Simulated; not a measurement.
**BAs (F-43m): modes against uniaxial strain along [110]**

Aim: how do the optical modes of BAs (F-43m) shift and split under this strain?

Method: DFT PBE, scalar-relativistic, plane waves, PAW; PAW set soft_1.

## 1. Set-up

The structure is cubic, space group F-43m (No. 216). The conventional cell has a = 4.777 Å, b = 4.777 Å, c = 4.777 Å, α = 90.00°, β = 90.00°, γ = 90.00°. Nearest to B lie 4 As at 2.07 Å. Nearest to As lie 4 B at 2.07 Å. Farther neighbours are not listed.

Coordinates:

```cif
data_structure
_symmetry_space_group_name_H-M 'F-43m'
_symmetry_Int_Tables_number 216
_cell_length_a 4.7770
_cell_length_b 4.7770
_cell_length_c 4.7770
_cell_angle_alpha 90.000
_cell_angle_beta 90.000
_cell_angle_gamma 90.000
_cell_volume 109.01
loop_
_atom_site_label
_atom_site_type_symbol
_atom_site_symmetry_multiplicity
_atom_site_Wyckoff_symbol
_atom_site_fract_x
_atom_site_fract_y
_atom_site_fract_z
_atom_site_occupancy
B1 B 4 a 0.00000 0.00000 0.00000 1
As1 As 4 c 0.25000 0.25000 0.25000 1
```

## 2. Bringing the structure to rest

The cell and atoms are relaxed, since residual forces and stress would shift the frequencies.

The input, input.yaml:

```yaml
crystal:
  lattice:
    - [0.0, 2.3885, 2.3885]
    - [2.3885, 0.0, 2.3885]
    - [2.3885, 2.3885, 0.0]
  atoms:
    - { symbol: B, position: [0.0, 0.0, 0.0] }
    - { symbol: As, position: [0.75, 0.75, 0.75] }
kpoints:
  mp_grid: { grid: [10, 10, 10] }
hamiltonian:
  xc: pbe
  pseudopotentials: { kind: paw, paw: { folder: soft_1 } }
scf:
  occupations: { method: gaussian, width: 0.02 }
output:
  forces: true
  stress: true
  eigenvalues: true
  write_density: true
  write_potential: true
  elf: true
  volumetric_format: npy
relax:
  adjacent_minimum: "off"
  f_tol: 0.005
  max_steps: 80
  cell: { stress_tol: 0.05 }
```

Run with:

```bash
$ dft run input.yaml --threads 4 --pin off --max-ram 10240MiB --backend cpu --events-out ev --progress --plain --runs-dir out
```

Numbers of over 12 decimals in the logs are rounded to 6 here.

Output:

```text
Engine: dft, aarch64-unknown-linux-gnu
Pseudopotentials: kind: paw
Pseudopotential: B, paw, valence charge 3, recommended cutoff 420 eV (normal), soft_1/B.paw
Pseudopotential: As, paw, valence charge 15, recommended cutoff 420 eV (normal), soft_1/As.paw
Functional definition: PBE
  parameter kappa = 0.804
  parameter beta = 0.066725
  exchange = pbe_x(kappa = kappa, mu = beta*pi^2/3)
  correlation = pbe_c(beta = beta)
Crystal: 2 atoms, lattice volume = 27.252 Å³
Basis set: ecut = 420 eV, 531 PW (Γ), exchange–correlation on 48×48×48 points (8 copies of the dense FFT grid, shifted against one another)
Bands: 13, of which v1, the nominal top of the filled ones, is band 9 counted from 1 (8 counted from 0)
Symmetry: 24 space group operations
Space group: F-43m (ITA 216), of the structure as read, at distance tolerance 3.0e-5 Å
k-points: 47 of 1000 (time reversal used)
Non-local potential: B, projectors of the file, l = 0: 2, l = 1: 2, l = 2: 1
Non-local potential: As, projectors of the file, l = 0: 2, l = 1: 2, l = 2: 3, l = 3: 1
PAW form: soft (Blöchl's): semilocal exchange-correlation on the pseudo side does not see the compensation charge
PAW one-centre angular grid: B, 110 points (default); XC on 64 Gauss nodes
PAW one-centre angular grid: As, 590 points (default); XC on 64 Gauss nodes
Initial density: superposition of atomic densities (chi_scale 0.1, normalization cell, long waves kept (reshape's long-wave potential 0.00 eV rms))
Initial wavefunctions: pseudopotential atomic-orbital guess
Functional: x = pbe(κ = 0.804, μ = 0.219515), c = pbe(β = 0.066725)
SCF iter   1: F=—  HF=-5012.743948 eV  |F-HF|=—  |Δ(HF+E_count)|=         —  Δρ=7.79e-2  dr2=2.15e0  ethr=3.10e-3  ⟨swp⟩=5.7  Hψ=3449  notcnv=0
preconditioner: auto → none  [insulator: Δε(μ)=1.741 eV  Ē_g=12.442 eV  σ=0.020 eV  W_gap=1.00  n_scr=8 (ndim 8)  ℏωp=20.1 eV  f_vac=0.000  D(μ)=0.00/eV (n_scr^D=0)  ε∞_Penn≈3.6]
SCF iter   2: F=—  HF=-5012.138143 eV  |F-HF|=—  |Δ(HF+E_count)|=   6.06e-1  Δρ=2.58e-2  dr2=1.57e-1  ethr=3.10e-3  ⟨swp⟩=3.0  Hψ=1421  notcnv=0
SCF iter   3: F=—  HF=-5012.107638 eV  |F-HF|=—  |Δ(HF+E_count)|=   3.05e-2  Δρ=1.12e-2  dr2=2.31e-2  ethr=8.70e-4  ⟨swp⟩=2.6  Hψ=1077  notcnv=0
SCF iter   4: F=—  HF=-5012.107522 eV  |F-HF|=—  |Δ(HF+E_count)|=   1.16e-4  Δρ=4.58e-3  dr2=4.49e-3  ethr=1.28e-4  ⟨swp⟩=3.0  Hψ=1091  notcnv=0
SCF iter   5: F=—  HF=-5012.106737 eV  |F-HF|=—  |Δ(HF+E_count)|=   7.85e-4  Δρ=1.01e-3  dr2=2.06e-4  ethr=2.50e-5  ⟨swp⟩=3.0  Hψ=1219  notcnv=0
SCF iter   6: F=—  HF=-5012.106752 eV  |F-HF|=—  |Δ(HF+E_count)|=   1.53e-5  Δρ=1.26e-4  dr2=2.99e-6  ethr=1.15e-6  ⟨swp⟩=2.9  Hψ=1059  notcnv=0
SCF iter   7: F=—  HF=-5012.106754 eV  |F-HF|=—  |Δ(HF+E_count)|=   1.84e-6  Δρ=7.80e-6  dr2=1.19e-8  ethr=5.56e-10  ⟨swp⟩=6.6  Hψ=3885  notcnv=0
SCF iter   8: F=-5012.106754 eV  HF=-5012.106754 eV  |F-HF|=9.09e-12  |Δ(HF+E_count)|=   2.23e-8  Δρ=4.75e-7  dr2=5.76e-11  ethr=6.63e-11  ⟨swp⟩=4.9  Hψ=3010  notcnv=0
SCF 1 converged in 8 iterations: F = -5012.106754 eV  dr2 = 5.76e-11
  greatest PAW one-centre occupation: 0.999 electrons in one spin orbital (limit 2), on the As atom at site 1 (counted from 0), in its partial waves of l = 2
relax step   1: F+E_penalty+E_count = -5012.10675410 eV  Δ(F+E_penalty+E_count) = +0.000e0 eV  max|allowed force component| = 2.515e-16 eV/Å  Δτ_max = 0.0000 Å  P = +2.769 GPa  Ω = 27.252 Å³  (8 SCF iters, dr2 threshold 1.00e-7 eV, accepted)
Crystal: 2 atoms, lattice volume = 27.650 Å³
Basis set: ecut = 420 eV, 537 PW (Γ), exchange–correlation on 48×48×48 points (8 copies of the dense FFT grid, shifted against one another)
Initial density: handed on by an earlier stage of this run
Initial wavefunctions: those handed on with the density
iter 1 solved again at ethr=1.13e-5 eV; its pass at ethr=3.10e-3 eV (dr2=2.03e-3 eV) is discarded
SCF iter   1: F=—  HF=-5012.111496 eV  |F-HF|=—  |Δ(HF+E_count)|=         —  Δρ=2.21e-3  dr2=2.02e-3  ethr=1.13e-5  ⟨swp⟩=1.8  Hψ=3923  notcnv=0
preconditioner: auto → none  [insulator: Δε(μ)=1.187 eV  Ē_g=12.298 eV  σ=0.020 eV  W_gap=1.00  n_scr=8 (ndim 8)  ℏωp=20.0 eV  f_vac=0.002  D(μ)=0.00/eV (n_scr^D=0)  ε∞_Penn≈3.6]
SCF iter   2: F=—  HF=-5012.110908 eV  |F-HF|=—  |Δ(HF+E_count)|=   5.88e-4  Δρ=5.18e-4  dr2=9.60e-5  ethr=1.12e-5  ⟨swp⟩=2.0  Hψ=948  notcnv=0
SCF iter   3: F=—  HF=-5012.110890 eV  |F-HF|=—  |Δ(HF+E_count)|=   1.85e-5  Δρ=1.96e-4  dr2=1.25e-5  ethr=5.33e-7  ⟨swp⟩=2.6  Hψ=967  notcnv=0
SCF iter   4: F=—  HF=-5012.110892 eV  |F-HF|=—  |Δ(HF+E_count)|=   2.39e-6  Δρ=6.15e-5  dr2=1.36e-6  ethr=6.97e-8  ⟨swp⟩=2.2  Hψ=1042  notcnv=0
SCF iter   5: F=-5012.110892 eV  HF=-5012.110892 eV  |F-HF|=5.34e-8  |Δ(HF+E_count)|=   2.18e-7  Δρ=1.39e-5  dr2=4.36e-8  ethr=1.11e-9  ⟨swp⟩=8.9  Hψ=4246  notcnv=0
SCF 2 converged in 5 iterations: F = -5012.110892 eV  dr2 = 4.36e-8
  Residual-converged pass: ⟨swp⟩=1.0  Hψ=800  notcnv=0  max |occ|·‖R‖ = 7.1e-9 eV (tolerance 1.0e-8 eV)  dr2=4.36e-8  dr2_onsite=8.37e-9  max |Δocc| = 0.0e0
relax step   2: F+E_penalty+E_count = -5012.11089219 eV  Δ(F+E_penalty+E_count) = -4.138e-3 eV  max|allowed force component| = 2.024e-17 eV/Å  Δτ_max = 0.0000 Å  P = +0.751 GPa  Ω = 27.650 Å³  energy of the carried Pulay correction = -2.022e-4 eV  (5 SCF iters, dr2 threshold 2.00e-7 eV, accepted)
Crystal: 2 atoms, lattice volume = 27.801 Å³
iter 1 solved again at ethr=1.58e-6 eV; its pass at ethr=3.10e-3 eV (dr2=2.84e-4 eV) is discarded
SCF iter   1: F=—  HF=-5012.111263 eV  |F-HF|=—  |Δ(HF+E_count)|=         —  Δρ=8.19e-4  dr2=2.82e-4  ethr=1.58e-6  ⟨swp⟩=2.0  Hψ=3842  notcnv=0
preconditioner: auto → none  [insulator: Δε(μ)=1.200 eV  Ē_g=12.254 eV  σ=0.020 eV  W_gap=1.00  n_scr=8 (ndim 8)  ℏωp=19.9 eV  f_vac=0.002  D(μ)=0.00/eV (n_scr^D=0)  ε∞_Penn≈3.6]
SCF iter   2: F=—  HF=-5012.111183 eV  |F-HF|=—  |Δ(HF+E_count)|=   8.01e-5  Δρ=1.97e-4  dr2=1.41e-5  ethr=1.57e-6  ⟨swp⟩=2.0  Hψ=783  notcnv=0
SCF iter   3: F=—  HF=-5012.111180 eV  |F-HF|=—  |Δ(HF+E_count)|=   3.56e-6  Δρ=7.54e-5  dr2=1.87e-6  ethr=7.81e-8  ⟨swp⟩=2.6  Hψ=960  notcnv=0
SCF iter   4: F=—  HF=-5012.111180 eV  |F-HF|=—  |Δ(HF+E_count)|=   4.51e-7  Δρ=2.44e-5  dr2=2.16e-7  ethr=1.04e-8  ⟨swp⟩=2.4  Hψ=1048  notcnv=0
SCF iter   5: F=-5012.111180 eV  HF=-5012.111180 eV  |F-HF|=9.05e-9  |Δ(HF+E_count)|=   4.41e-8  Δρ=5.62e-6  dr2=7.30e-9  ethr=1.11e-9  ⟨swp⟩=8.0  Hψ=3668  notcnv=0
SCF 3 converged in 5 iterations: F = -5012.111180 eV  dr2 = 7.30e-9
relax step   3: F+E_penalty+E_count = -5012.11118016 eV  Δ(F+E_penalty+E_count) = -2.880e-4 eV  max|allowed force component| = 7.112e-17 eV/Å  Δτ_max = 0.0000 Å  P = +0.023 GPa  Ω = 27.801 Å³  energy of the carried Pulay correction = -2.782e-4 eV  (5 SCF iters, dr2 threshold 2.00e-7 eV, accepted)
Initial wavefunctions: pseudopotential atomic-orbital guess (no wavefunctions were taken with the density)
iter 1 solved again at ethr=4.14e-8 eV; its pass at ethr=3.10e-3 eV (dr2=7.45e-6 eV) is discarded
SCF iter   1: F=—  HF=-5012.111476 eV  |F-HF|=—  |Δ(HF+E_count)|=         —  Δρ=3.63e-5  dr2=5.49e-8  ethr=4.14e-8  ⟨swp⟩=3.0  Hψ=5128  notcnv=0
preconditioner: auto → none  [insulator: Δε(μ)=1.204 eV  Ē_g=12.253 eV  σ=0.020 eV  W_gap=1.00  n_scr=8 (ndim 8)  ℏωp=19.9 eV  f_vac=0.001  D(μ)=0.00/eV (n_scr^D=0)  ε∞_Penn≈3.6]
SCF iter   2: F=—  HF=-5012.111476 eV  |F-HF|=—  |Δ(HF+E_count)|=   6.33e-7  Δρ=1.89e-5  dr2=1.69e-8  ethr=3.05e-10  ⟨swp⟩=2.0  Hψ=1033  notcnv=0
SCF iter   3: F=—  HF=-5012.111476 eV  |F-HF|=—  |Δ(HF+E_count)|=   7.05e-8  Δρ=4.11e-6  dr2=2.45e-9  ethr=9.37e-11  ⟨swp⟩=2.0  Hψ=799  notcnv=0
SCF iter   4: F=—  HF=-5012.111476 eV  |F-HF|=—  |Δ(HF+E_count)|=   1.89e-9  Δρ=6.56e-7  dr2=4.68e-11  ethr=1.36e-11  ⟨swp⟩=2.0  Hψ=1027  notcnv=0
SCF iter   5: F=-5012.111476 eV  HF=-5012.111476 eV  |F-HF|=5.46e-12  |Δ(HF+E_count)|=  1.06e-10  Δρ=1.30e-7  dr2=1.85e-12  ethr=1.00e-12  ⟨swp⟩=5.0  Hψ=2243  notcnv=0
SCF 4 converged in 5 iterations: F = -5012.111476 eV  dr2 = 1.85e-12
relax step   4: F+E_penalty+E_count = -5012.11147593 eV  Δ(F+E_penalty+E_count) = -2.958e-4 eV  max|allowed force component| = 4.973e-17 eV/Å  Δτ_max = 0.0000 Å  P = +0.038 GPa  Ω = 27.801 Å³  stress off target by 3.82e-2 GPa  SCF on the basis re-selected at this cell (its energy is not comparable with the rows above)  (5 SCF iters)
basis re-selected at this cell: Δ(F+E_penalty+E_count) = -2.958e-4 eV, ΔP = +0.015 GPa vs the last step (what re-selecting the basis moved, of the pressure what is left beyond the Pulay correction that the steps carried, after the strain that the cell walked since its last selection, with what the two solves' SCF thresholds leave and, on support functions, any second-order correction that the steps lacked; it is no m [...]
SCF converged after 5 iterations
Free energy (F): -5012.111476 eV
Harris-Foulkes:  -5012.111476 eV  (|F-HF|=5.46e-12)
Internal energy: -5012.111476 eV  (E = F + TS)
E sigma→0 (E₀):  -5012.111476 eV
Fermi energy:    10.995227 eV
--- Per-component energies (eV) ---
  E_band       = -222.662040
  E_kinetic    = 146.038039
  E_local      = -1972.222318  (includes V_loc(G=0)·N_el)
  E_nonlocal   = -384.212829
  E_hartree    = 1108.102324
  E_xc         = -103.049131
  E_vxc        = -112.241295  (∫ρ·V_xc dr)
  E_paw        = -2092.422568  (= ΣΔE_a)
  E_vpaw       = -116.228323  (= ΣTr[D̂ρ^β])
  E_aug_tail   = -0.000005  (compensation charges beyond the density's cutoff)
  E_ewald      = -1714.344987
  E_smearing   = -0.000000  (= −TS)
  E_closure    = 0.000000  (closes the sum)
  Σ components = -5012.111476   (vs F -5012.111476, Δ=0.00e0)
--- Forces (eV/Å), atoms counted from 1 ---
  atom   1  B     -0.00000000    -0.00000000     0.00000000
  atom   2  As     0.00000000     0.00000000     0.00000000
  max |Σ_I F_I| component: 1.04e-16 eV/Å
--- Stress (GPa, compression-positive) ---
        0.038236      -0.000000       0.000000
       -0.000000       0.038236       0.000000
       -0.000000       0.000000       0.038236
  P = ⅓ Tr σ = 0.0382 GPa (0.382 kbar)
--- Band table (eV; the first three rows and the last of 47) ---
  k-point 0: bands = [... 5 lower, -4.8277, 10.3932, 10.3932, 10.3932, 13.6481, 13.6481, 13.6481, 14.8107]
  k-point 1: bands = [... 5 lower, -4.6666, 9.0096, 10.0989, 10.0989, 13.7484, 14.0370, 14.0370, 15.7355]
  k-point 2: bands = [... 5 lower, -4.1919, 6.6790, 9.5360, 9.5360, 13.5011, 14.7448, 14.7448, 17.4083]
  k-point 46: bands = [... 5 lower, -0.6183, 2.3775, 5.1575, 5.4088, 14.9153, 15.1999, 18.1040, 18.2402]
--- Relaxed structure (3 steps of the walk, 3 accepted, 1 SCFs on fresh bases) ---
  F+E_penalty+E_count = -5012.11147593 eV   max|allowed force component| = 4.973e-17 eV/Å   (the final SCF, on the basis selected at the relaxed cell)
  cell:  # Å, volume = 27.8012 Å³
    - [0, 2.404425, 2.404425]
    - [2.404425, 0, 2.404425]
    - [2.404425, 2.404425, 0]
  atoms:
    - { symbol: B, position: [0, 0, 0] }
    - { symbol: As, position: [0.75, 0.75, 0.75] }
```

The job ended after 2.1 s (4 threads of Arm Neoverse V2, shared host; peak memory 0.32 GiB; 7.2 s of CPU time).

Relaxation path:

| step | energy less that of the first step (eV) | largest force component (eV/Å) | pressure (GPa) | volume (Å³) |
| --- | --- | --- | --- | --- |
| 1 | 0.0000 | 0.0000 | 2.77 | 27.25 |
| 2 | -0.0041 | 0.0000 | 0.75 | 27.65 |
| 3 | -0.0044 | 0.0000 | 0.02 | 27.80 |
| 4* | -0.0047 | 0.0000 | 0.04 | 27.80 |

Relaxation steps marked * repeat the geometry before them on a plane-wave basis chosen anew for their cell, so energy and pressure can jump there.

The run keeps the 24 symmetry operations that it works with, so distortions that break them were not tested.

| conventional cell, symmetrised | before | after | change |
| --- | --- | --- | --- |
| a (Å) | 4.777 | 4.809 | +0.7 % |
| b (Å) | 4.777 | 4.809 | +0.7 % |
| c (Å) | 4.777 | 4.809 | +0.7 % |
| volume (Å³/atom) | 13.63 | 13.90 | +2.0 % |

The relaxed structure:

```
B As
1.0
     0.00000    2.40442    2.40442
     2.40442    0.00000    2.40442
     2.40442    2.40442    0.00000
B As
1 1
Cartesian
  0.0000 0.0000 0.0000
  3.6066 3.6066 3.6066
```

Numbers from this step:

- pressure: 0.03824 GPa
- gap on the k-mesh: 1.204 eV
- volume per atom: 13.90 Å³

Electrostatic potential energy in the ac plane of a cell with a along [110], b along [-110] and c along [001] of the cube at fractional y = 0.500, with atoms of B and As within 0.2 Å of it. With pseudopotentials it is smooth inside the atoms' cores, unlike the true potential.

Values in eV, 7 rows by 16 columns, each cell a mean:
```
 -2  -1   8  12  12  10   2  -2  -2  -1   8  12  12  10   2  -2
 20   2  -1  10  11   5  -5  16  20   2  -1  10  11   5  -5  16
  3  -3   1  -7 -11   0  -2   0   3  -3   1  -7 -11   0  -2   0
  8   9  -2 -28 -30 -13   7   9   8   9  -2 -28 -30 -13   7   9
 13  12   9   1  -2   7  12  13  13  12   9   1  -2   7  12  13
 13  13  13  12  12  12  13  13  13  13  13  12  12  12  13  13
 11  12  12  13  13  13  12  11  11  12  12  13  13  13  12  11
```
Columns run along a (6.8 Å; values clipped at the 3rd and 97th percentile), rows up along c (4.8 Å), edges of the conventional cell, whose origin can differ from the input's. Atoms in or near the plane, at fractional coordinates: B at (0.75, 0.50), B at (0.25, 0.50), As at (0.50, 0.75), As at (0.00, 0.75).

Valence density in the ac plane of a cell with a along [110], b along [-110] and c along [001] of the cube at fractional y = 0.500, with atoms of B and As within 0.2 Å of it. It is the smooth field of the valence electrons, not physical close to the nuclei.

Ten steps, logarithmic in the rise over the least value, from '0' (0 e/Å³) to '9' (29 e/Å³), each cell a mean:
```
2110000112210000012
5310000135521000125
9621001279841101148
9732112379842111249
6422222246532222235
2222222222222222222
1112222111112212211
0011221100001222100
0001111000001111000
0000110000000010000
0000000000000000000
0000000000000000000
0000000000000000000
```
Columns run along a (6.8 Å), rows up along c (4.8 Å), edges of the conventional cell, whose origin can differ from the input's. Atoms in or near the plane, at fractional coordinates: B at (0.75, 0.50), B at (0.25, 0.50), As at (0.50, 0.75), As at (0.00, 0.75).

ELF in the ac plane of a cell with a along [110], b along [-110] and c along [001] of the cube at fractional y = 0.500, with atoms of B and As within 0.2 Å of it. It is the smooth field of the valence electrons, not physical close to the nuclei.

Values, 7 rows by 16 columns, each cell a mean:
```
0.49 0.49 0.33 0.11 0.07 0.23 0.45 0.50 0.49 0.49 0.33 0.11 0.07 0.23 0.45 0.50
0.12 0.41 0.61 0.46 0.39 0.59 0.53 0.19 0.12 0.41 0.61 0.46 0.39 0.59 0.53 0.19
0.41 0.68 0.85 0.64 0.52 0.83 0.78 0.49 0.41 0.68 0.85 0.64 0.52 0.83 0.78 0.49
0.42 0.58 0.62 0.21 0.10 0.50 0.63 0.47 0.42 0.58 0.62 0.21 0.10 0.50 0.63 0.47
0.05 0.16 0.37 0.51 0.53 0.44 0.23 0.08 0.05 0.16 0.37 0.51 0.53 0.44 0.23 0.08
0.02 0.04 0.11 0.21 0.24 0.15 0.06 0.03 0.02 0.04 0.11 0.21 0.24 0.15 0.06 0.03
0.26 0.17 0.07 0.04 0.04 0.05 0.13 0.24 0.26 0.17 0.07 0.04 0.04 0.05 0.13 0.24
```
Columns run along a (6.8 Å), rows up along c (4.8 Å), edges of the conventional cell, whose origin can differ from the input's. Atoms in or near the plane, at fractional coordinates: B at (0.75, 0.50), B at (0.25, 0.50), As at (0.50, 0.75), As at (0.00, 0.75).

In this step the volume went from 13.63 to 13.90 Å³/atom.

## 3. Tight relaxation

Phonons need small forces and stress, so the relaxation is finished with tight tolerances on 12×12×12 k points.

The input, input.yaml:

```yaml
crystal:
  lattice:
    - [0.0, 2.4044247869, 2.4044247869]
    - [2.4044247869, 0.0, 2.4044247869]
    - [2.4044247869, 2.4044247869, 0.0]
  atoms:
    - { symbol: B, position: [0.0, 0.0, 0.0] }
    - { symbol: As, position: [0.75, 0.75, 0.75] }
kpoints:
  mp_grid: { grid: [12, 12, 12] }
hamiltonian:
  xc: pbe
  pseudopotentials: { kind: paw, paw: { folder: soft_1 } }
scf:
  occupations: { method: fixed }
output:
  forces: true
  stress: true
  eigenvalues: true
relax:
  adjacent_minimum: "off"
  f_tol: 0.001
  max_steps: 60
  cell: { stress_tol: 0.01 }
```

Output:

```text
[...]
Crystal: 2 atoms, lattice volume = 27.801 Å³
Basis set: ecut = 420 eV, 537 PW (Γ), exchange–correlation on 48×48×48 points (8 copies of the dense FFT grid, shifted against one another)
Bands: 13, of which v1, the nominal top of the filled ones, is band 9 counted from 1 (8 counted from 0)
Symmetry: 24 space group operations
[...]
k-points: 72 of 1728 (time reversal used)
[...]
k-point 71: bands = [... 5 lower, -0.6068, 2.4289, 5.0302, 5.3202, 15.6488, 16.2166, 17.1596, 17.3075]
--- Relaxed structure (3 steps of the walk, 3 accepted, 1 SCFs on fresh bases) ---
[...]
cell:  # Å, volume = 27.8095 Å³
    - [0, 2.404664, 2.404664]
    - [2.404664, 0, 2.404664]
    - [2.404664, 2.404664, 0]
  atoms:
    - { symbol: B, position: [0, 0, 0] }
    - { symbol: As, position: [0.75, 0.75, 0.75] }
[key lines of the parts left out:]
SCF converged after 5 iterations
Free energy (F): -5012.111814 eV
Fermi energy:    10.388452 eV
P = ⅓ Tr σ = -0.0001 GPa (-0.001 kbar)
```

The job ended after 2.5 s (4 threads; peak memory 0.33 GiB; 8.9 s of CPU time).

Little changed from the start: no atom moved by 0.005 Å and no cell edge by 0.1 %.

This step gave:

```
pressure          : -5.96e-5 GPa
gap on the k-mesh : 1.213 eV
```

The forces vanish by symmetry and the pressure is 0.000 GPa, within the tolerances set. The cell now holds 13.90 Å³/atom.

(Continued in part 2 of 3.)

[Logs are printed without paths, hosts, clocks, repeated set-up lines and the standing remarks that a program may print on its own settings, such as how far it seeks lower states.]

[Hosts, paths, dates, database ids (printed as entryN), source tags and the programs' standing remarks are cut or masked in the printed files.]
